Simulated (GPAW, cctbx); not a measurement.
## How far are the atoms of ZrB2 from free atoms?

Question: by how much does bonding change the X-ray structure factors of ZrB2, how firmly does DFT give the change, and what does a routine refinement make of it?

**Measured cell.** a = 3.1692 Å, c = 3.5307 Å, by powder XRD (“Extremely large magnetoresistance and high-density Dirac-like fermions in ZrB2”, 2017, arxiv:1712.03362).

The structure was built from the AlB2 structure type, with a starting volume within about 10 % of a database entry's, and then relaxed; it need not be the stable form. All numbers below are calculated, apart from the measured values cited.

### 1. Relax the structure

The density hangs on the geometry, so cell and atoms are relaxed first, with the symmetry held. The cutoff is set higher than for the density because stress converges slowly with plane waves.

Settings: GPAW 26.7.0, PBE, 670 eV, 7×7×5 k-points (along the axes of the calculation cell), Fermi–Dirac width 0.1 eV, BFGS to 0.03 eV/Å.

```text
cell
1.0
     3.263253177    0.000000000    0.000000000
    -1.631626588    2.826060150    0.000000000
     0.000000000    0.000000000    3.605302029
Zr B
1 2
Direct
0.000000000 0.000000000 0.000000000
0.333333333 0.666666667 0.500000000
0.666666667 0.333333333 0.500000000
```

```console
$ OMP_NUM_THREADS=1 mpirun -n 4 gpaw python run.py > gpaw.log
```

```text
BFGS:    0      -23.755307        1.219652
BFGS:    1      -23.803952        0.986962
BFGS:    2      -23.888153        0.097485
BFGS:    3      -23.888932        0.025259
cell  3.1718 3.1718 3.5303  90.00 90.00 120.00
volume 30.758 A^3, largest force 0.000 eV/A, largest stress 0.39 GPa
```

After 3 steps the volume has changed by -7.5 % and the energy by -0.134 eV; the largest stress left is 0.39 GPa. It took 10 s on 4 cores of Arm Neoverse V2 (shared host), peak memory 0.71 GiB.

Relaxed structure: P6/mmm (no. 191), a = 3.1718 Å, b = 3.1718 Å, c = 3.5303 Å, α = 90.00°, β = 90.00°, γ = 120.00°.

```
atom  mult.    x    y    z
 Zr1      1    0    0    0
  B1      2  1/3  2/3  1/2
```

The relaxed a is +0.1 % from the measured value and c 0.0 %; the calculation has no thermal expansion or zero-point motion.

### 2. The all-electron density

X-rays see the whole electron density, so the PAW density is rebuilt with its core regions. Subtracting spherical free atoms from the same code cancels the cores and leaves the deformation density Δρ, the part due to bonding.

Settings: PBE, 550 eV, 8×8×7 k-points (along the axes of the calculation cell), Fermi–Dirac width 0.1 eV; primitive cell of 3 atoms.

```console
$ OMP_NUM_THREADS=1 mpirun -n 4 gpaw python run.py > gpaw.log
```

```text
|iter:   1|       0s |  -25.009177 | +0.27 |       |
|iter:   2|       0s |  -24.721291 | -1.39 | -1.00 |
|iter:   3|       0s |  -23.881777 | -0.66 | -1.05 |
...
|iter:   6|       1s |  -23.890919c| -4.65 | -2.93 |
|iter:   7|       1s |  -23.890923c| -6.39 | -3.81 |
|iter:   8|       2s |  -23.890923c| -7.55c| -4.36c|
```

```text
grid (36, 36, 40)  electrons 50.000  moved by bonding 0.447 e
deformation density beyond 0.5 A of the nuclei: max 0.139, min -0.080 e/A^3
atom        x       y       z   Voronoi charge  moment
Zr1    0.0000  0.0000  0.0000      0.352       0.00
B 2    0.3333  0.6667  0.5000     -0.176       0.00
B 3    0.6667  0.3333  0.5000     -0.176       0.00
mean inner potential of superposed free atoms 27.100 V
total magnetic moment 0.000 muB
```

Deformation density in a plane through the shortest contact of the B atom at the origin, in 0.01 e/Å³ (clipped at ±99); x from -1.6 to 3.4 Å, y from 2.4 down to -2.4 Å:

```text
 -1  -1   5  13  12   3  -1   0   0  -1   3  12  13   5  -1  -1
  5  -1   .   8   6   2  -2  -3  -3  -2   2   6   8   .  -1   5
 11   .   .   .  -2  -1  -3  -4  -4  -3  -1  -2   .   .   .  11
  5   0   .   8   5   2  -2  -3  -3  -2   2   5   8   .   0   5
 -1  -1   5  13  12   3  -1   0   0  -1   3  12  13   5  -1   0
 -3  -1   3   6   8   .   0   6   6   0   .   9   6   3  -1  -3
 -4  -2  -1  -2   .   .   .  12  12   .   .   .  -2  -1  -2  -4
 -3  -1   3   6   9   .   0   6   6   0   .   8   6   3  -1  -3
  0  -1   5  13  12   3  -1   0   0  -1   3  12  13   5  -1  -1
  5   0   .   8   5   2  -2  -3  -3  -2   2   5   8   .   0   5
 11   .   .   .  -2  -1  -3  -4  -4  -3  -1  -2   .   .   .  11
  5  -1   .   8   6   2  -2  -3  -3  -2   2   6   8   .  -1   5
 -1  -1   5  13  12   3  -1   0   0  -1   3  12  13   5  -1  -1
```

Atoms in or within 0.15 Å of the plane: B (2.8, -1.6), B (2.8, 1.6), B (0.0, 0.0), B (1.8, 0.0), B (-0.9, -1.6), B (-0.9, 1.6) Å. Dots mark points within about 0.45 Å of a nucleus; large values next to them are atomic features.

B gains most (-0.18 e) and Zr loses most (+0.35 e), as electronegativity suggests. Such charges fall far short of formal ones, since overlapping free atoms already put density on their neighbours. Along the shortest contact from the B atom at the map's origin, B–B at 1.83 Å, Δρ is +0.14 e/Å³ at the midpoint: a bond charge, the mark of covalency. At the midpoints of other shortest contacts it is -0.01 (Zr–B, 2.54 Å) and -0.01 (Zr–Zr, 3.17 Å) e/Å³. Point values carry grid noise of about 0.01 e/Å³. The run needed 8 iterations, 6.3 s.

### 3. Structure factors

The Fourier components of Δρ, added to those of the free atoms, give the static X-ray structure factors; the Mott–Bethe relation turns them into the Fourier components V of the potential that fast electrons feel.

```text
static structure factors of the conventional cell: F in electrons, V (Mott-Bethe) in volts
   h  k  l      d  |F| table  |F| free   |F| DFT   change   |V| free  |V| DFT  change %
   0  0  1  3.5303    27.287    27.320    26.999   -0.321     4.977    5.574     12.0
   1  0  0  2.7469    29.294    29.278    28.971   -0.307     6.434    6.779      5.4
   1  0  1  2.1679    32.419    32.392    32.454    0.062     8.830    8.787     -0.5
   0  0  2  1.7651    31.899    31.903    31.940    0.037     8.403    8.386     -0.2
   1  1  0  1.5859    30.339    30.365    30.323   -0.042     7.359    7.375      0.2
   1  0  2  1.4850    23.871    23.896    23.926    0.030     3.649    3.639     -0.3
   1  1  1  1.4466    21.767    21.793    21.868    0.075     2.559    2.536     -0.9
   2  0  0  1.3734    22.987    23.024    23.152    0.128     3.367    3.330     -1.1
   2  0  1  1.2800    25.575    25.617    25.549   -0.067     4.732    4.749      0.3
   1  1  2  1.1797    26.152    26.182    26.197    0.015     4.940    4.937     -0.1
   0  0  3  1.1768    19.576    19.614    19.579   -0.036     2.143    2.151      0.3
   2  0  2  1.0840    20.275    20.296    20.321    0.025     2.575    2.570     -0.2
   1  0  3  1.0817    23.409    23.421    23.438    0.017     3.763    3.759     -0.1
   2  1  0  1.0382    19.788    19.799    19.776   -0.023     2.442    2.445      0.2
```

The largest X-ray change is -0.32 e on 001, 1.2 % of |F|. For electrons V goes as (Z − F)/g², so a change of F counts against Z − F, which is small at low angle and wherever the atoms' terms cancel: |V| of 001 moves by +12.0 % (4.98 to 5.57 V) against -1.2 % in |F|. The last three rows change by 0.03 e or less, against 0.32 e at the top: the effect is concentrated at low angle. The tabulated Hartree–Fock atoms differ from the free DFT atoms by up to 0.04 e, so the choice of reference atom matters too.

### 4. The functional ladder

The same geometry is run with other functionals, to see whether the bonding signal is larger than the spread between approximations. Free atoms are LDA for LDA and PBE otherwise; meta-GGAs and hybrids keep PBE cores. Any other changed setting is in the row's label.

| run | ΔF 001 (e) | ΔF 100 (e) | ΔF 200 (e) | q(B) (e) | moved (e) | time |
| --- | --- | --- | --- | --- | --- | --- |
| PBE | -0.321 | -0.307 | +0.128 | -0.176 | 0.447 | 6.3 s |
| LDA | -0.335 | -0.309 | +0.120 | -0.174 | 0.444 | 5.9 s |
| revPBE | -0.317 | -0.305 | +0.131 | -0.177 | 0.446 | 6 s |
| r2SCAN | -0.327 | -0.325 | +0.138 | -0.189 | 0.476 | 10 s |
| PBE 300 eV | -0.314 | -0.303 | +0.134 | -0.175 | 0.440 | 4.3 s |
| PBE 750 eV | -0.322 | -0.308 | +0.128 | -0.176 | 0.446 | 7.6 s |
| PBE 3×3×3 | -0.356 | -0.302 | +0.124 | -0.182 | 0.457 | 4.5 s |
| PBE width 1.2 (unsound) | -0.313 | -0.254 | +0.124 | -0.152 | 0.402 | 6.5 s |

At the base's settings ΔF(001) spans -0.335 to -0.317 e, a spread of 6 % of the PBE value; over the three listed reflections the spread is at most 14 %, so sign and size hold across the functionals. The run marked unsound (smearing far too wide) misses ΔF(001) by 0.008 e. Times are from shared hosts.

### 5. What a spherical-atom refinement makes of it

Routine crystallography fits spherical atoms. To see the bias, intensities are simulated from tabulated atoms plus the DFT change ΔF, so that bonding alone can misfit (2002 reflections of the full sphere, merged to the counts below, to 0.4 Å, 1.5 % proportional noise plus counting noise, assumed isotropic U as listed, Δρ smeared by the mean U) and refined with cctbx over different ranges.

| range | data | R1 | GooF | U Zr1 (true 0.0056) | U B1 (true 0.0101) | largest shift (Å) | Δρ max, min (e/Å³) |
| --- | --- | --- | --- | --- | --- | --- | --- |
| all data | 132 | 0.0030 | 1.05 | 0.0056 | 0.0104 | 0.0000 | 0.25, -0.17 |
| low resolution, d > 0.84 | 22 | 0.0041 | 1.65 | 0.0056 | 0.0101 | 0.0000 | 0.16, -0.14 |
| high order, d < 0.75 | 104 | 0.0024 | 0.88 | 0.0056 | 0.0104 | 0.0000 | 0.13, -0.22 |
| occupancies free, d > 0.7 | 33 | 0.0034 | 1.40 | 0.0056 | 0.0098 | 0.0000 | 0.19, -0.14 |

With all data GooF is 1.05, diluted by the many high-angle data; the misfit shows at low resolution; the top residual peak, near noise level, lies 0.92 Å from B and 0.92 Å from B, between them. No U is off by more than 3 s.u. at low resolution. Symmetry fixes every coordinate, so the shifts are zero by construction. With Zr1 held at 1 and the scale free, the other occupancies refine to B1 0.998(0.015), within three s.u. of full.

### 6. Answer

Bonding moves 0.45 e in the primitive cell of ZrB2 and changes the structure factors of the conventional cell in the table above by at most 0.32 e (001, 1.2 %). The shortest bond, B–B, has Δρ = +0.14 e/Å³ at its midpoint, a covalent bond charge. At the base's settings ΔF(001) spans -0.335 to -0.317 e, a spread of 6 % of the PBE value; over the three listed reflections the spread is at most 14 %, so sign and size hold across the functionals. With all data GooF is 1.05, diluted by the many high-angle data. Limits: static density, frozen cores, no spin–orbit coupling.

[Outputs are excerpts: Python notices, other lines and further rows are left out; steps that failed or that the build refused (PBEsol, TPSS) are not shown.]

[Logs are printed without paths, hosts, clocks, repeated set-up lines and the standing remarks that a program may print on its own settings, such as how far it seeks lower states.]
